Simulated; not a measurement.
# TiPt (Pm-3m): following an unstable mode, part 2 of 3

Wanted: the energy along a soft mode of TiPt (Pm-3m) and the structure at the end.

DFT PBEsol, scalar-relativistic, plane waves, PAW; PAW set soft_1.

So far, highest frequency on the path or at a solved wavevector (cm⁻¹): step 2 (phonons on a q mesh) 246. Also lowest frequency on the path (cm⁻¹): step 2 -109.

## (4) The mode frozen in, largest atomic shift 0.22 Å

The atoms are moved along the unstable eigenvector, the largest shift by 0.22 Å, with the cell fixed.

input.yaml reads:

```yaml
crystal:
  lattice:
    - [-3.1398317154, 0.0, 3.1398317154]
    - [-3.1398317154, 3.1398317154, 0.0]
    - [-6.2796634308, -3.1398317154, -3.1398317154]
  atoms:
    - { symbol: Ti, position: [0.8851133652, 0.8851133652, 0.3446599044] }
    - { symbol: Ti, position: [0.625, 0.625, 0.125] }
    - { symbol: Ti, position: [0.3648866348, 0.3648866348, 0.9053400956] }
    - { symbol: Ti, position: [0.125, 0.125, 0.625] }
    - { symbol: Pt, position: [0.4918480097, 0.4918480097, 0.524455971] }
    - { symbol: Pt, position: [0.2418480097, 0.2418480097, 0.274455971] }
    - { symbol: Pt, position: [0.0081519903, 0.0081519903, 0.975544029] }
    - { symbol: Pt, position: [0.7581519903, 0.7581519903, 0.725544029] }
kpoints:
  mp_grid: { grid: [10, 10, 10] }
hamiltonian:
  xc: pbesol
  pseudopotentials: { kind: paw, paw: { folder: soft_1 }, xc_functional: pbe }
scf:
  occupations: { method: methfessel_paxton, width: 0.2 }
output:
  forces: true
  stress: true
  eigenvalues: true
```

The run is started by

```
$ dft run input.yaml --threads 4 --pin off --max-ram 10240MiB --backend cpu --events-out ev --progress --plain --runs-dir out
```

Numbers of over 12 decimals in the logs are rounded to 6 here.

Log:

```text
[...]
Crystal: 8 atoms, lattice volume = 123.817 Å³
Basis set: ecut = 420 eV, 2437 PW (Γ), exchange–correlation on 60×60×108 points (8 copies of the dense FFT grid, shifted against one another)
Bands: 72, of which v1, the nominal top of the filled ones, is band 60 counted from 1 (59 counted from 0)
Symmetry: 12 space group operations
[...]
k-points: 116 of 1000
[...]
k-point 0: bands = [... 56 lower, 17.6422, 17.6422, 19.5829, 19.5829, 19.5932, 19.5932, 19.8464, 19.8464, ... 8 higher]
  k-point 1: bands = [... 56 lower, 17.7851, 17.7851, 19.4972, 19.4972, 19.6376, 19.6376, 19.8311, 19.8311, ... 8 higher]
  k-point 2: bands = [... 56 lower, 18.0254, 18.0254, 19.3719, 19.3719, 19.6417, 19.6417, 19.8059, 19.8059, ... 8 higher]
  k-point 115: bands = [... 56 lower, 18.5213, 18.7691, 18.9137, 19.1585, 19.2569, 19.4777, 19.5378, 19.7923, ... 8 higher]
[key lines of the parts left out:]
SCF converged after 9 iterations
Free energy (F): -59443.693958 eV
Fermi energy:    19.242388 eV
P = ⅓ Tr σ = -0.1386 GPa (-1.386 kbar)
```

It took 16 s on 4 threads of Arm Neoverse V2, shared host; peak memory 0.99 GiB.

Numbers from this step:

| Quantity | Value |
| --- | --- |
| pressure | -0.1386 GPa |
| energy from the undistorted cell | -32.82 meV/atom |

The energy, extrapolated to zero smearing, is -32.82 meV/atom against the undistorted cell.

The run ends at a pressure of -0.14 GPa, with forces up to 0.62 eV/Å.

## (5) Energy along the mode, all amplitudes (two of the runs are shown above)

An imaginary frequency means negative curvature, so the energy should fall and then rise again as anharmonic terms take over.

Numbers from this step:

```
depth at the lowest point sampled  : 32.82 meV/atom
largest atomic shift at that point : 0.22 Å
```

The energy from the parent by largest atomic shift:

| largest atomic shift (Å) | energy from the parent (meV/atom) |
| --- | --- |
| 0.000 | 0 |
| 0.040 | -2.25 |
| 0.080 | -8.48 |
| 0.140 | -21.3 |
| 0.220 | -32.8 |
| 0.320 | -20.8 |
| 0.450 | 51.7 |

Displacement at unit largest shift by atom:

| atom | x (Å) | y (Å) | z (Å) | size |
| --- | --- | --- | --- | --- |
| Ti1 | 0.577 | 0.577 | 0.577 | 0.999 |
| Ti2 | 0.000 | 0.000 | 0.000 | 0.000 |
| Ti3 | -0.577 | -0.577 | -0.577 | 0.999 |
| Ti4 | 0.000 | 0.000 | 0.000 | 0.000 |
| Pt5 | -0.465 | -0.465 | -0.465 | 0.805 |
| Pt6 | -0.465 | -0.465 | -0.465 | 0.805 |
| Pt7 | 0.465 | 0.465 | 0.465 | 0.805 |
| Pt8 | 0.465 | 0.465 | 0.465 | 0.805 |

The lowest of the steps tried is at 0.22 Å, 32.8 meV/atom below the parent; the bottom of the well need not coincide with a step.

## (6) Relaxing from the distorted cell

Starting from the lowest point found, all atoms and the cell are let go, so that strain and other modes of the same symmetry can join in.

Changes to input.yaml since step 4:

```diff
@@ -25 +25,6 @@
   eigenvalues: true
+relax:
+  adjacent_minimum: "off"
+  f_tol: 0.002
+  max_steps: 120
+  cell: { stress_tol: 0.03 }
```

Log:

```text
[...]
Crystal: 8 atoms, lattice volume = 123.817 Å³
Basis set: ecut = 420 eV, 2437 PW (Γ), exchange–correlation on 60×60×108 points (8 copies of the dense FFT grid, shifted against one another)
Bands: 72, of which v1, the nominal top of the filled ones, is band 60 counted from 1 (59 counted from 0)
Symmetry: 12 space group operations
[...]
k-points: 116 of 1000
[...]
SCF iter   1: F=—  HF=-59469.418114 eV  |F-HF|=—  |Δ(HF+E_count)|=         —  Δρ=3.62e-1  dr2=3.37e2  ethr=3.10e-3  ⟨swp⟩=3.8  Hψ=23612  notcnv=0
[...]
SCF iter   9: F=-59443.693958 eV  HF=-59443.693958 eV  |F-HF|=5.41e-8  |Δ(HF+E_count)|=   4.75e-8  S|Δr|=    0.00e0  Δρ=5.87e-6  dr2=6.74e-8  ethr=8.33e-11  ⟨swp⟩=9.3  Hψ=32160  notcnv=0
SCF 1 converged in 9 iterations: F = -59443.693958 eV  dr2 = 6.74e-8
[...]
relax step   1: F+E_penalty+E_count = -59443.69395839 eV  Δ(F+E_penalty+E_count) = +0.000e0 eV  max|allowed force component| = 3.583e-1 eV/Å  Δτ_max = 0.0000 Å  P = -0.139 GPa  Ω = 123.817 Å³  (9 SCF iters, dr2 threshold 1.00e-7 eV, accepted)
Crystal: 8 atoms, lattice volume = 123.853 Å³
[...]
SCF iter   5: F=-59443.765369 eV  HF=-59443.765369 eV  |F-HF|=4.03e-7  |Δ(HF+E_count)|=   4.37e-6  S|Δr|=    0.00e0  Δρ=1.83e-5  dr2=6.39e-7  ethr=6.67e-10  ⟨swp⟩=4.7  Hψ=34337  notcnv=0
[...]
SCF 2 converged in 5 iterations: F = -59443.765369 eV  dr2 = 6.39e-7
relax step   2: F+E_penalty+E_count = -59443.76536860 eV  Δ(F+E_penalty+E_count) = -7.141e-2 eV  max|allowed force component| = 9.560e-2 eV/Å  Δτ_max = 0.0647 Å  P = -0.006 GPa  Ω = 123.853 Å³  energy of the carried Pulay correction = -1.308e-5 eV  (5 SCF iters, dr2 threshold 8.00e-7 eV, accepted)
Crystal: 8 atoms, lattice volume = 124.201 Å³
Basis set: ecut = 420 eV, 2443 PW (Γ), exchange–correlation on 60×60×108 points (8 copies of the dense FFT grid, shifted against one another)
[...]
SCF iter   6: F=-59443.776514 eV  HF=-59443.776514 eV  |F-HF|=1.10e-7  |Δ(HF+E_count)|=   1.20e-6  S|Δr|=    0.00e0  Δρ=1.27e-5  dr2=1.92e-7  ethr=6.67e-10  ⟨swp⟩=6.5  Hψ=32047  notcnv=0
SCF 3 converged in 6 iterations: F = -59443.776514 eV  dr2 = 1.92e-7
relax step   3: F+E_penalty+E_count = -59443.77651367 eV  Δ(F+E_penalty+E_count) = -1.115e-2 eV  max|allowed force component| = 5.682e-2 eV/Å  Δτ_max = 0.0405 Å  P = -0.333 GPa  Ω = 124.201 Å³  energy of the carried Pulay correction = -1.377e-4 eV  (6 SCF iters, dr2 threshold 8.00e-7 eV, accepted)
[...]
relax step   4: F+E_penalty+E_count = -59443.77862302 eV  Δ(F+E_penalty+E_count) = -2.109e-3 eV  max|allowed force component| = 2.212e-2 eV/Å  Δτ_max = 0.0127 Å  P = +0.269 GPa  Ω = 123.760 Å³  energy of the carried Pulay correction = +2.046e-5 eV  (6 SCF iters, dr2 threshold 3.57e-7 eV, accepted)
[...]
relax step   5: F+E_penalty+E_count = -59443.77898814 eV  Δ(F+E_penalty+E_count) = -3.651e-4 eV  max|allowed force component| = 1.398e-2 eV/Å  Δτ_max = 0.0063 Å  P = -0.121 GPa  Ω = 123.971 Å³  energy of the carried Pulay correction = -5.517e-5 eV  (5 SCF iters, dr2 threshold 2.67e-7 eV, accepted)
[...]
relax step   6: F+E_penalty+E_count = -59443.77912892 eV  Δ(F+E_penalty+E_count) = -1.408e-4 eV  max|allowed force component| = 1.235e-3 eV/Å  Δτ_max = 0.0034 Å  P = +0.012 GPa  Ω = 123.894 Å³  energy of the carried Pulay correction = -2.767e-5 eV  (6 SCF iters, dr2 threshold 7.82e-8 eV, accepted)
[...]
SCF iter   5: F=-59443.779090 eV  HF=-59443.779090 eV  |F-HF|=7.28e-12  |Δ(HF+E_count)|=  2.91e-11  S|Δr|=    0.00e0  Δρ=4.64e-8  dr2=5.85e-12  ethr=1.00e-12  ⟨swp⟩=5.0  Hψ=30801  notcnv=0
SCF 7 converged in 5 iterations: F = -59443.779090 eV  dr2 = 5.85e-12
relax step   7: F+E_penalty+E_count = -59443.77909005 eV  Δ(F+E_penalty+E_count) = +3.887e-5 eV  max|allowed force component| = 1.160e-3 eV/Å  Δτ_max = 0.0000 Å  P = +0.012 GPa  Ω = 123.894 Å³  stress off target by 1.85e-2 GPa  SCF on the basis re-selected at this cell (its energy is not comparable with the rows above)  (5 SCF iters)
basis re-selected at this cell: Δ(F+E_penalty+E_count) = +3.887e-5 eV, ΔP = -0.001 GPa vs the last step (what re-selecting the basis moved, of the pressure what is left beyond the Pulay correction that the steps carried, after the strain that the cell walked since its last selection, with what the two solves' SCF thresholds leave and, on support functions, any second-order correction that the steps lacked; it is no m [...]
SCF converged after 5 iterations
[...]
Free energy (F): -59443.779090 eV
[...]
Internal energy: -59443.785948 eV  (E = F + TS)
E sigma→0 (E₀):  -59443.780804 eV
Entropy (-TS):   0.006858 eV (0.857 meV/atom)
Fermi energy:    19.222692 eV
[...]
--- Forces (eV/Å), atoms counted from 1 ---
  atom   1  Ti    -0.00026325    -0.00026325    -0.00026325
  atom   2  Ti     0.00000000     0.00000000     0.00000000
  atom   3  Ti     0.00026325     0.00026325     0.00026325
  atom   4  Ti    -0.00000000     0.00000000     0.00000000
  atom   5  Pt     0.00116007     0.00116007     0.00116007
  atom   6  Pt    -0.00115964    -0.00115964    -0.00115964
  atom   7  Pt     0.00115964     0.00115964     0.00115964
  atom   8  Pt    -0.00116007    -0.00116007    -0.00116007
  max |Σ_I F_I| component: 9.32e-18 eV/Å
--- Stress (GPa, compression-positive) ---
        0.011672      -0.006869      -0.006869
       -0.006869       0.011672      -0.006869
       -0.006869      -0.006869       0.011672
  P = ⅓ Tr σ = 0.0117 GPa (0.117 kbar)
--- Band table (eV; the first three rows and the last of 116) ---
  k-point 0: bands = [... 56 lower, 17.5398, 17.5398, 19.4843, 19.4843, 19.5089, 19.5089, 19.8986, 19.8986, ... 8 higher]
  k-point 1: bands = [... 56 lower, 17.7202, 17.7202, 19.4149, 19.4149, 19.5559, 19.5559, 19.8594, 19.8594, ... 8 higher]
  k-point 2: bands = [... 56 lower, 17.9655, 17.9655, 19.3132, 19.3132, 19.5883, 19.5883, 19.7845, 19.7845, ... 8 higher]
  k-point 115: bands = [... 56 lower, 18.3925, 18.6292, 18.8388, 18.9935, 19.2571, 19.5058, 19.6236, 19.7615, ... 8 higher]
--- Relaxed structure (6 steps of the walk, 6 accepted, 1 SCFs on fresh bases) ---
  F+E_penalty+E_count = -59443.77909005 eV   max|allowed force component| = 1.160e-3 eV/Å   (the final SCF, on the basis selected at the relaxed cell)
  cell:  # Å, volume = 123.8939 Å³
    - [-3.115409, 0.0, 3.115409]
    - [-3.115409, 3.115409, -6.938893903907228e-18]
    - [-6.331928, -3.216520, -3.216520]
  atoms:
    - { symbol: Ti, position: [0.886355, 0.886355, 0.340936] }
    - { symbol: Ti, position: [0.625000, 0.625000, 0.125000] }
    - { symbol: Ti, position: [0.363645, 0.363645, 0.909064] }
    - { symbol: Ti, position: [0.125000, 0.125000, 0.625000] }
    - { symbol: Pt, position: [0.494027, 0.494027, 0.517920] }
    - { symbol: Pt, position: [0.237331, 0.237331, 0.288006] }
    - { symbol: Pt, position: [0.012669, 0.012669, 0.961994] }
    - { symbol: Pt, position: [0.755973, 0.755973, 0.732080] }
```

The job ended after 1.8 min (4 threads; peak memory 1 GiB; 7.1 min of CPU time).

Step by step:

| step | energy less that of the first step (eV) | largest force component (eV/Å) | pressure (GPa) | volume (Å³) |
| --- | --- | --- | --- | --- |
| 1 | 0.0000 | 0.3583 | -0.14 | 123.82 |
| 2 | -0.0714 | 0.0956 | -0.01 | 123.85 |
| 3 | -0.0826 | 0.0568 | -0.33 | 124.20 |
| 4 | -0.0847 | 0.0221 | 0.27 | 123.76 |
| 5 | -0.0850 | 0.0140 | -0.12 | 123.97 |
| 6 | -0.0852 | 0.0012 | 0.01 | 123.89 |
| 7* | -0.0851 | 0.0012 | 0.01 | 123.89 |

Relaxation steps marked * repeat the geometry before them on a plane-wave basis chosen anew for their cell, so energy and pressure can jump there.

The run keeps the 12 symmetry operations that it works with, so distortions that break them were not tested.

| conventional cell, symmetrised | before | after | change |
| --- | --- | --- | --- |
| a (Å) | 4.440 | 4.406 | -0.8 % |
| b (Å) | 4.440 | 4.406 | -0.8 % |
| c (Å) | 21.753 | 22.110 | +1.6 % |
| volume (Å³/atom) | 15.48 | 15.49 | +0.1 % |

The atoms that moved most (Å, as changes of fractional coordinates times the final cell):

| atom | dx | dy | dz | length |
| --- | --- | --- | --- | --- |
| Pt7 | 0.058 | 0.058 | 0.058 | 0.100 |
| Pt6 | -0.058 | -0.058 | -0.058 | 0.100 |
| Pt8 | -0.028 | -0.028 | -0.028 | 0.048 |
| Pt5 | 0.028 | 0.028 | 0.028 | 0.048 |
| Ti1 | 0.016 | 0.016 | 0.016 | 0.027 |
| Ti3 | -0.016 | -0.016 | -0.016 | 0.027 |

The relaxed structure:

```cif
data_structure
_symmetry_space_group_name_H-M 'P 1'
_symmetry_Int_Tables_number 1
_cell_length_a 4.4059
_cell_length_b 4.4059
_cell_length_c 7.7965
_cell_angle_alpha 73.587
_cell_angle_beta 73.587
_cell_angle_gamma 60.000
_cell_volume 123.89
loop_
_atom_site_label
_atom_site_type_symbol
_atom_site_fract_x
_atom_site_fract_y
_atom_site_fract_z
_atom_site_occupancy
Ti1 Ti 0.88635 0.88635 0.34094 1
Ti2 Ti 0.62500 0.62500 0.12500 1
Ti3 Ti 0.36365 0.36365 0.90906 1
Ti4 Ti 0.12500 0.12500 0.62500 1
Pt5 Pt 0.49403 0.49403 0.51792 1
Pt6 Pt 0.23733 0.23733 0.28801 1
Pt7 Pt 0.01267 0.01267 0.96199 1
Pt8 Pt 0.75597 0.75597 0.73208 1
```

This step gave:

| Item | Value |
| --- | --- |
| pressure | 0.01167 GPa |
| volume per atom | 15.49 Å³ |

The distorted start has space group R-3m; the relaxation ends in R-3m.

## (7) The new phase in its own primitive cell

The relaxed structure is symmetrised, reduced to its primitive cell and relaxed tightly, as its phonons need.

input.yaml, the sections that differ from step 6:

```yaml
crystal:
  lattice:
    - [2.2029265265, 1.2718602231, 7.3698578784]
    - [-2.2029265265, 1.2718602231, 7.3698578784]
    - [0.0, -2.5437204462, 7.3698578784]
  atoms:
    - { symbol: Ti, position: [0.2613547709, 0.2613547709, 0.2613547709] }
    - { symbol: Ti, position: [0.0, 0.0, 0.0] }
    - { symbol: Ti, position: [0.7386452291, 0.7386452291, 0.7386452291] }
    - { symbol: Ti, position: [0.5, 0.5, 0.5] }
    - { symbol: Pt, position: [0.8690267865, 0.8690267865, 0.8690267865] }
    - { symbol: Pt, position: [0.6123312672, 0.6123312672, 0.6123312672] }
    - { symbol: Pt, position: [0.3876687328, 0.3876687328, 0.3876687328] }
    - { symbol: Pt, position: [0.1309732135, 0.1309732135, 0.1309732135] }
kpoints:
  mp_grid: { grid: [9, 9, 9] }
relax:
  adjacent_minimum: "off"
  f_tol: 0.001
  max_steps: 60
  cell: { stress_tol: 0.01 }
# hamiltonian, scf, output: as in step 6
```

Log:

```text
[...]
atoms:
    - { symbol: Ti, position: [0.261357, 0.261357, 0.261357] }
    - { symbol: Ti, position: [0, 0, 0] }
    - { symbol: Ti, position: [0.738643, 0.738643, 0.738643] }
    - { symbol: Ti, position: [0.500000, 0.500000, 0.5] }
    - { symbol: Pt, position: [0.869056, 0.869056, 0.869056] }
    - { symbol: Pt, position: [0.612320, 0.612320, 0.612320] }
    - { symbol: Pt, position: [0.387680, 0.387680, 0.387680] }
    - { symbol: Pt, position: [0.130944, 0.130944, 0.130944] }
[key lines of the parts left out:]
SCF converged after 5 iterations
Free energy (F): -59443.780000 eV
Fermi energy:    19.224490 eV
P = ⅓ Tr σ = 0.0029 GPa (0.029 kbar)
```

Run time: 45 s. Hardware: 4 threads; peak memory 0.89 GiB; 2.9 min of CPU time.

Little changed from the start: no atom moved by 0.005 Å and no cell edge by 0.1 %.

Numbers from this step:

| Quantity | Value |
| --- | --- |
| pressure | 0.002906 GPa |

The largest force component left is 0.69 meV/Å and the pressure is 0.003 GPa, within the tolerances set. The cell now holds 15.49 Å³/atom.

(Continued in part 3 of 3.)

[Logs are printed without paths, hosts, clocks, repeated set-up lines and the standing remarks that a program may print on its own settings, such as how far it seeks lower states.]

[Hosts, paths, dates, database ids (printed as entryN), source tags and the programs' standing remarks are cut or masked in the printed files.]
